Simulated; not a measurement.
# The vacancy V_O in SrO (Fm-3m) at charge 0

One charge state (0) of a vacancy in SrO (Fm-3m), run in a cell of 54 host atoms with 1 O taken out.

Method: plane-wave PAW DFT, r2SCAN; relaxation and single points of a defect supercell.

### Step 1. Starting point

The cell holds 53 atoms: 27 Sr and 26 O. Its edges and angles: a = 11.275 Å, b = 11.275 Å, c = 11.275 Å, α = 60.0°, β = 60.0°, γ = 60.0°. It derives from SrO (space group Fm-3m). Nearest the centre at fractional (0.667, 0.667, 0.333): Sr27 at 2.66 Å, Sr43 at 2.66 Å, Sr31 at 2.66 Å, Sr45 at 2.66 Å, Sr33 at 2.66 Å, Sr49 at 2.66 Å, O46 at 3.76 Å, O34 at 3.76 Å.

As a file:

```xyz
53
Lattice="0.0000 7.9726 7.9726 7.9726 0.0000 7.9726 7.9726 7.9726 0.0000" Properties=species:S:1:pos:R:3 pbc="T T T"
Sr    2.6575    2.6575    2.6575
O     0.0000    0.0000    0.0000
Sr    5.3151    5.3151    2.6575
O     2.6575    2.6575    0.0000
Sr    7.9726    7.9726    2.6575
O     5.3151    5.3151    0.0000
Sr    5.3151    2.6575    5.3151
O     2.6575    0.0000    2.6575
Sr    7.9726    5.3151    5.3151
O     5.3151    2.6575    2.6575
Sr   10.6302    7.9726    5.3151
O     7.9726    5.3151    2.6575
Sr    7.9726    2.6575    7.9726
O     5.3151    0.0000    5.3151
Sr   10.6302    5.3151    7.9726
O     7.9726    2.6575    5.3151
Sr   13.2877    7.9726    7.9726
O    10.6302    5.3151    5.3151
Sr    2.6575    5.3151    5.3151
O     0.0000    2.6575    2.6575
Sr    5.3151    7.9726    5.3151
O     2.6575    5.3151    2.6575
Sr    7.9726   10.6302    5.3151
O     5.3151    7.9726    2.6575
Sr    5.3151    5.3151    7.9726
O     2.6575    2.6575    5.3151
Sr    7.9726    7.9726    7.9726
O     5.3151    5.3151    5.3151
Sr   10.6302   10.6302    7.9726
O     7.9726    7.9726    5.3151
Sr    7.9726    5.3151   10.6302
O     5.3151    2.6575    7.9726
Sr   10.6302    7.9726   10.6302
O     7.9726    5.3151    7.9726
Sr   13.2877   10.6302   10.6302
O    10.6302    7.9726    7.9726
Sr    2.6575    7.9726    7.9726
O     0.0000    5.3151    5.3151
Sr    5.3151   10.6302    7.9726
O     2.6575    7.9726    5.3151
Sr    7.9726   13.2877    7.9726
O     5.3151   10.6302    5.3151
Sr    5.3151    7.9726   10.6302
O     2.6575    5.3151    7.9726
Sr    7.9726   10.6302   10.6302
O     5.3151    7.9726    7.9726
Sr   10.6302   13.2877   10.6302
O     7.9726   10.6302    7.9726
Sr    7.9726    7.9726   13.2877
O     5.3151    5.3151   10.6302
Sr   10.6302   10.6302   13.2877
Sr   13.2877   13.2877   13.2877
O    10.6302   10.6302   10.6302
```

The host's dielectric constants go in as inputs: 3.86 for the electrons alone, 21.43 with the ions, computed on the host (DFPT, PBEsol, on the r2SCAN cell), and a cell off the functional's own equilibrium shifts the ionic part.

The relaxed host is scaled by +3.0 % along all axes; the dielectric constants are those of the unstrained host.

The cell's shortest repeat is 11.3 Å.

### Step 2. Relaxation, r2SCAN

Each atom starts 0.05 Å or so off its site in a random direction: a symmetric start keeps its symmetry, and would miss off-centre moves and Jahn–Teller distortions. Forces are taken at one point at (¼, ¼, ¼).

Contents of q0.relax/input.yaml:

```yaml
crystal:
  lattice:
    - [0.0, 2.65754005, 2.65754005]
    - [2.65754005, 0.0, 2.65754005]
    - [2.65754005, 2.65754005, 0.0]
  atoms:
    - { symbol: Sr, position: [0.5, 0.5, 0.5] }
    - { symbol: O, position: [0.0, 0.0, 0.0] }
  supercell: [3, 3, 3]
  defects: [{ vacancy: 51 }]
basis:
  ecutwfc: 500
  xc_grid: 2
hamiltonian:
  xc: r2scan
  pseudopotentials: { kind: paw, paw: { folder: soft_1 } }
kpoints:
  mp_grid: { grid: [1, 1, 1], shift: [0.25, 0.25, 0.25] }
scf:
  occupations: { method: fixed }
  max_iter: 100
output:
  forces: true
  charged_corrections: { epsilon: 3.86, static_epsilon: 21.43 }
relax:
  f_tol: 0.02
  max_steps: 80
  random_displacement: { amplitude: 0.05, seed: 58 }
checkpoint:
  write: "../q0.relax.run"
  compress: false
  write_wavefunctions: true
  write_every: 100000
```

The run is started by

```console
$ dft run input.yaml --threads 4 --pin off --max-ram 15073MiB --backend cpu --events-out ev --progress --plain --runs-dir out
```

Numbers of over 12 decimals in the logs are rounded to 6 here.

Log:

```text
[... repeated set-up lines and file paths are left out, and long positions are rounded to six places ...]
Engine: dft, aarch64-unknown-linux-gnu
Pseudopotentials: kind: paw
Pseudopotential: Sr, paw, valence charge 10, recommended cutoff 500 eV (meta_gga), soft_1/Sr.paw
Pseudopotential: O, paw, valence charge 6, recommended cutoff 500 eV (meta_gga), soft_1/O.paw
Functional definition: r2SCAN
  parameter k0 = 0.174
  parameter k1 = 0.065
  parameter a1 = 4.9479
  exchange = r2scan_x(k0 = k0, k1 = k1, a1 = a1)
  correlation = r2scan_c
Crystal: 53 atoms, lattice volume = 1013.522 Å³
Basis set: ecut = 500 eV, 25821 PW (Γ), exchange–correlation on 180×180×180 points (8 copies of the dense FFT grid, shifted against one another)
Bands: 266, of which v1, the nominal top of the filled ones, is band 213 counted from 1 (212 counted from 0)
Symmetry: 1 space group operations
k-points: 1
Non-local potential: Sr, projectors of the file, l = 0: 3, l = 1: 2, l = 2: 2
Non-local potential: O, projectors of the file, l = 0: 2, l = 1: 2, l = 2: 1
PAW form: soft (Blöchl's): semilocal exchange-correlation on the pseudo side does not see the compensation charge
PAW frozen core: Sr, regenerated for the run's functional (the file was generated under x = pbe(κ = 0.804, μ = 0.219515), c = pbe(β = 0.066725))
PAW frozen core: O, regenerated for the run's functional (the file was generated under x = pbe(κ = 0.804, μ = 0.219515), c = pbe(β = 0.066725))
PAW one-centre angular grid: Sr, 302 points (default); XC on 160 Gauss nodes
PAW one-centre angular grid: O, 302 points (default); XC on 160 Gauss nodes
Initial density: superposition of atomic densities (chi_scale 0.1, normalization cell, long waves kept (reshape's long-wave potential 0.32 eV rms))
Initial wavefunctions: pseudopotential atomic-orbital guess
Functional: x = r2scan, c = r2scan; τ floored in thin density (d = 2e-4 eV/Å³)
SCF iter   1: F=—  HF=-110860.638194 eV  |F-HF|=—  |Δ(HF+E_count)|=         —  Δρ=8.17e-2  dr2=5.96e1  dr2_τ=1.92e0  ethr=3.10e-3  ⟨swp⟩=9.0  Hψ=942  notcnv=0  defer=53
preconditioner: auto → Resta (q_TF=auto, 2.361 Å⁻¹)  ε∞=3.0  [insulator: Δε(μ)=2.262 eV  Ē_g=15.781 eV  n_scr=228 (ndim 8)  ℏωp=22.5 eV  f_vac=0.000  ε∞_Penn≈3.0]
SCF iter   2: F=—  HF=-110856.562892 eV  |F-HF|=—  |Δ(HF+E_count)|=    4.08e0  Δρ=3.54e-2  dr2=1.55e1  dr2_τ=2.33e0  ethr=3.10e-3  ⟨swp⟩=8.0  Hψ=854  notcnv=0  defer=51
SCF iter   3: F=—  HF=-110855.050913 eV  |F-HF|=—  |Δ(HF+E_count)|=    1.51e0  Δρ=1.55e-2  dr2=3.10e0  dr2_τ=1.08e-1  ethr=3.10e-3  ⟨swp⟩=4.0  Hψ=654  notcnv=0  defer=51
SCF iter   4: F=—  HF=-110856.052474 eV  |F-HF|=—  |Δ(HF+E_count)|=    1.00e0  Δρ=4.05e-3  dr2=1.48e-1  dr2_τ=1.83e-2  ethr=7.28e-4  ⟨swp⟩=4.0  Hψ=299  notcnv=0  defer=53
SCF iter   5: F=—  HF=-110856.070066 eV  |F-HF|=—  |Δ(HF+E_count)|=   1.76e-2  Δρ=1.76e-3  dr2=2.61e-2  dr2_τ=2.94e-3  ethr=3.48e-5  ⟨swp⟩=5.0  Hψ=381  notcnv=0  defer=53
SCF iter   6: F=—  HF=-110856.068170 eV  |F-HF|=—  |Δ(HF+E_count)|=   1.90e-3  Δρ=8.15e-4  dr2=5.28e-3  dr2_τ=7.02e-4  ethr=6.14e-6  ⟨swp⟩=3.0  Hψ=407  notcnv=0  defer=51
SCF iter   7: F=—  HF=-110856.069121 eV  |F-HF|=—  |Δ(HF+E_count)|=   9.50e-4  Δρ=2.33e-4  dr2=4.30e-4  dr2_τ=2.78e-5  ethr=1.24e-6  ⟨swp⟩=2.0  Hψ=430  notcnv=0  defer=51
SCF iter   8: F=—  HF=-110856.069180 eV  |F-HF|=—  |Δ(HF+E_count)|=   5.99e-5  Δρ=5.90e-5  dr2=2.89e-5  dr2_τ=2.37e-6  ethr=1.01e-7  ⟨swp⟩=2.0  Hψ=297  notcnv=0  defer=51
SCF iter   9: F=-110856.069180 eV  HF=-110856.069182 eV  |F-HF|=2.12e-6  |Δ(HF+E_count)|=   1.25e-6  Δρ=2.14e-5  dr2=3.75e-6  dr2_τ=4.86e-7  ethr=2.35e-9  ⟨swp⟩=6.0  Hψ=947  notcnv=0
SCF 1 converged in 9 iterations: F = -110856.069180 eV  dr2 = 3.75e-6
  greatest PAW one-centre occupation: 0.989 electrons in one spin orbital (limit 2), on the Sr atom at site 32 (counted from 0), in its partial waves of l = 0
relax step   1: F+E_penalty+E_count = -110856.06917961 eV  Δ(F+E_penalty+E_count) = +0.000e0 eV  max|allowed force component| = 7.920e-1 eV/Å  Δτ_max = 0.0000 Å  (9 SCF iters, dr2 threshold 1.00e-5 eV, accepted)
[... the SCF cycles and remarks between the steps are left out from here to the last step ...]
relax step   2: F+E_penalty+E_count = -110856.03758356 eV  Δ(F+E_penalty+E_count) = +3.160e-2 eV  max|allowed force component| = 1.096e0 eV/Å  Δτ_max = 0.1949 Å  (7 SCF iters, dr2 threshold 3.92e-5 eV, rejected (line search))
relax step   3: F+E_penalty+E_count = -110856.51694485 eV  Δ(F+E_penalty+E_count) = -4.478e-1 eV  max|allowed force component| = 1.417e-1 eV/Å  Δτ_max = 0.0974 Å  (10 SCF iters, accepted)
relax step   4: F+E_penalty+E_count = -110856.53484870 eV  Δ(F+E_penalty+E_count) = -1.790e-2 eV  max|allowed force component| = 1.029e-2 eV/Å  Δτ_max = 0.0233 Å  (6 SCF iters, dr2 threshold 1.25e-6 eV, accepted)
iter 1 solved again at ethr=2.30e-10 eV; its pass at ethr=3.10e-3 eV (dr2=9.80e-7 eV) is discarded
SCF iter   1: F=—  HF=-110856.534849 eV  |F-HF|=—  |Δ(HF+E_count)|=         —  Δρ=1.14e-5  dr2=9.86e-7  dr2_τ=1.09e-7  ethr=2.30e-10  ⟨swp⟩=1.0  Hψ=680  notcnv=0  defer=49
SCF iter   2: F=—  HF=-110856.534849 eV  |F-HF|=—  |Δ(HF+E_count)|=   8.63e-8  Δρ=5.29e-6  dr2=2.24e-7  dr2_τ=3.56e-8  ethr=2.30e-10  ⟨swp⟩=2.0  Hψ=390  notcnv=0  defer=49
SCF iter   3: F=-110856.534849 eV  HF=-110856.534849 eV  |F-HF|=4.49e-8  |Δ(HF+E_count)|=   7.00e-8  Δρ=2.88e-6  dr2=7.49e-8  dr2_τ=5.97e-9  ethr=2.35e-11  ⟨swp⟩=4.0  Hψ=774  notcnv=0
SCF 5 converged in 3 iterations: F = -110856.534849 eV  dr2 = 7.49e-8
relax step   5: F+E_penalty+E_count = -110856.53484909 eV  Δ(F+E_penalty+E_count) = -3.978e-7 eV  max|allowed force component| = 1.029e-2 eV/Å  Δτ_max = 0.0000 Å  (3 SCF iters, accepted)
NSCF: frozen V_eff on 1 k-points
the band table was solved once a step of the walk had ended and its energy, with any forces and stress, was formed, with the checks that follow a solve (1420 applications of the Hamiltonian). They found nothing against the state; [...]
iter 1 solved again at ethr=1.74e-11 eV; its pass at ethr=3.10e-3 eV (dr2=7.41e-8 eV) is discarded
SCF iter   1: F=—  HF=-110856.534849 eV  |F-HF|=—  |Δ(HF+E_count)|=         —  Δρ=2.88e-6  dr2=7.48e-8  dr2_τ=5.96e-9  ethr=1.74e-11  ⟨swp⟩=1.0  Hψ=738  notcnv=0
SCF iter   2: F=-110856.534849 eV  HF=-110856.534849 eV  |F-HF|=2.05e-8  |Δ(HF+E_count)|=   3.36e-8  Δρ=1.73e-6  dr2=3.05e-8  dr2_τ=1.66e-9  ethr=1.74e-11  ⟨swp⟩=3.0  Hψ=659  notcnv=0
SCF 6 converged in 2 iterations: F = -110856.534849 eV  dr2 = 3.05e-8
NSCF: frozen V_eff on 1 k-points
the band table was solved once a step of the walk had ended and its energy, with any forces and stress, was formed, with the checks that follow a solve (954 applications of the Hamiltonian). They found nothing against the state; [...]
SCF converged after 2 iterations
Free energy (F): -110856.534849 eV
Harris-Foulkes:  -110856.534849 eV  (|F-HF|=2.05e-8)
Internal energy: -110856.534849 eV  (E = F + TS)
E sigma→0 (E₀):  -110856.534849 eV
Fermi energy:    9.338231 eV
--- Per-component energies (eV) ---
  E_band       = -2409.988983
  E_kinetic    = 10700.129458
  E_local      = -25297.026099  (includes V_loc(G=0)·N_el)
  E_nonlocal   = 7614.664559
  E_hartree    = 6891.630873
  E_xc         = -6329.460704
  E_vxc        = -7308.554131  (∫ρ·V_xc dr)
  E_paw        = -77488.818867  (= ΣΔE_a)
  E_vpaw       = -2324.621969  (= ΣTr[D̂ρ^β])
  E_aug_tail   = 0.006535  (compensation charges beyond the density's cutoff)
  E_vtau       = 422.148864  (kinetic-family band-sum trace: ∫τ·v_τ [+ j·A + Jᵃ·Aᵃ] dr)
  E_ewald      = -26942.887158
  E_core_change = -4.773447  (= ΣΔE_core)
  E_smearing   = -0.000000  (= −TS)
  E_closure    = 0.000000  (closes the sum)
  Σ components = -110856.534849   (vs F -110856.534849, Δ=0.00e0)
--- Forces (eV/Å), atoms counted from 1 ---
  atom   1  Sr     0.00004773     0.00082080    -0.00071830
  atom   2  O      0.00101376    -0.00263076    -0.00070796
  [... 24 atoms left out ...]
  atom  27  Sr     0.00082372    -0.00085643    -0.00275772
  [... 3 atoms left out ...]
  atom  31  Sr    -0.00759571    -0.00318179    -0.00062183
  [... 1 atom left out ...]
  atom  33  Sr     0.00222062     0.00956989     0.00041087
  [... 2 atoms left out ...]
  atom  36  O      0.00010717     0.00202410     0.00111565
  [... 6 atoms left out ...]
  atom  43  Sr    -0.00192498    -0.00809166    -0.00176078
  [... 1 atom left out ...]
  atom  45  Sr     0.01054255     0.00202885    -0.00008753
  atom  46  O      0.00034860    -0.00291224    -0.00272472
  [... 1 atom left out ...]
  atom  48  O      0.00138184    -0.00384467     0.00545280
  atom  49  Sr    -0.00087556     0.00069446     0.00660352
  atom  50  O     -0.00110354     0.00189017    -0.00031143
  [... 3 atoms left out ...]
  max |Σ_I F_I| component: 1.34e-2 eV/Å
--- Band table (eV) ---
  k-point 0: bands = ["-27.2029", "-27.1758", "-27.1696", "-27.1692", [... 258 left out ...] "13.8476", "13.8483", "14.1355", "14.1359"]
--- Relaxed structure (5 steps of the walk, 4 accepted, 0 SCFs on fresh bases) ---
  F+E_penalty+E_count = -110856.53484909 eV   max|allowed force component| = 1.029e-2 eV/Å
  atoms:
    - { symbol: Sr, position: [0.166816, 0.167025, 0.167489] }
    - { symbol: O, position: [0.000253, 0.000257, -1.985821812926225e-7] }
    [... 24 atoms left out ...]
    - { symbol: Sr, position: [0.493453, 0.493575, 0.506549] }
    [... 3 atoms left out ...]
    - { symbol: Sr, position: [0.493368, 0.840120, 0.160175] }
    [... 1 atom left out ...]
    - { symbol: Sr, position: [0.493646, 0.840457, 0.506871] }
    [... 2 atoms left out ...]
    - { symbol: O, position: [0.331346, 0.667002, 0.668928] }
    [... 6 atoms left out ...]
    - { symbol: Sr, position: [0.839951, 0.493554, 0.160186] }
    [... 1 atom left out ...]
    - { symbol: Sr, position: [0.840371, 0.493800, 0.506835] }
    - { symbol: O, position: [0.666868, 0.331594, 0.333435] }
    [... 1 atom left out ...]
    - { symbol: O, position: [0.666820, 0.331295, 0.669138] }
    - { symbol: Sr, position: [0.840118, 0.840344, 0.160621] }
    - { symbol: O, position: [0.666665, 0.666960, -0.001783] }
    [... 3 atoms left out ...]
```

It took 1.9 min on 4 threads of Arm Neoverse V2, shared host; peak memory 2.4 GiB.

Relaxation path:

```tsv
step	energy less that of the first step (eV)	largest force component (eV/Å)
1	0.0000	0.7920
2	0.0316	1.0957
3	-0.4478	0.1417
4	-0.4657	0.0103
5	-0.4657	0.0103
```

Relaxation step 2 was tried and not accepted.

The atoms that moved most (Å, from the sites as typed, ahead of the random displacement, the mean shift of all atoms taken out):

```tsv
atom	dx	dy	dz	length
Sr45	0.001	0.108	0.003	0.108
Sr31	-0.002	-0.107	-0.002	0.108
Sr33	0.107	0.001	0.002	0.107
Sr43	-0.107	-0.002	-0.002	0.107
Sr27	-0.003	-0.003	-0.107	0.107
Sr49	0.003	0.003	0.106	0.106
O48	-0.001	0.018	-0.019	0.026
O38	0.001	-0.018	0.017	0.025
```

The largest force component ends at 0.0103 eV/Å, within the tolerance of 0.02 eV/Å. The energy fell by 0.47 eV, counted from the randomly displaced start.

The atoms nearest to the centre after the run:

```tsv
atom	distance (Å)
Sr43	2.761
Sr27	2.761
Sr31	2.762
Sr49	2.768
Sr45	2.768
Sr33	2.769
O46	3.776
O50	3.777
O34	3.778
O10	3.781
O14	3.782
O36	3.782
O22	3.783
O48	3.784
O38	3.784
O16	3.786
```

[end of part 1 of 2]

[Logs are printed without paths, hosts, clocks, repeated set-up lines and the standing remarks that a program may print on its own settings, such as how far it seeks lower states.]

[Hosts, paths, dates, database ids (printed as entryN), source tags and the programs' standing remarks are cut or masked in the printed files.]

[A defect's name tells the site on which it was built; relaxed atoms can leave that site.]

[For some hosts the program warned that the k-mesh of the response run may be too coarse for force constants and the static dielectric constant; such warnings are not shown here.]
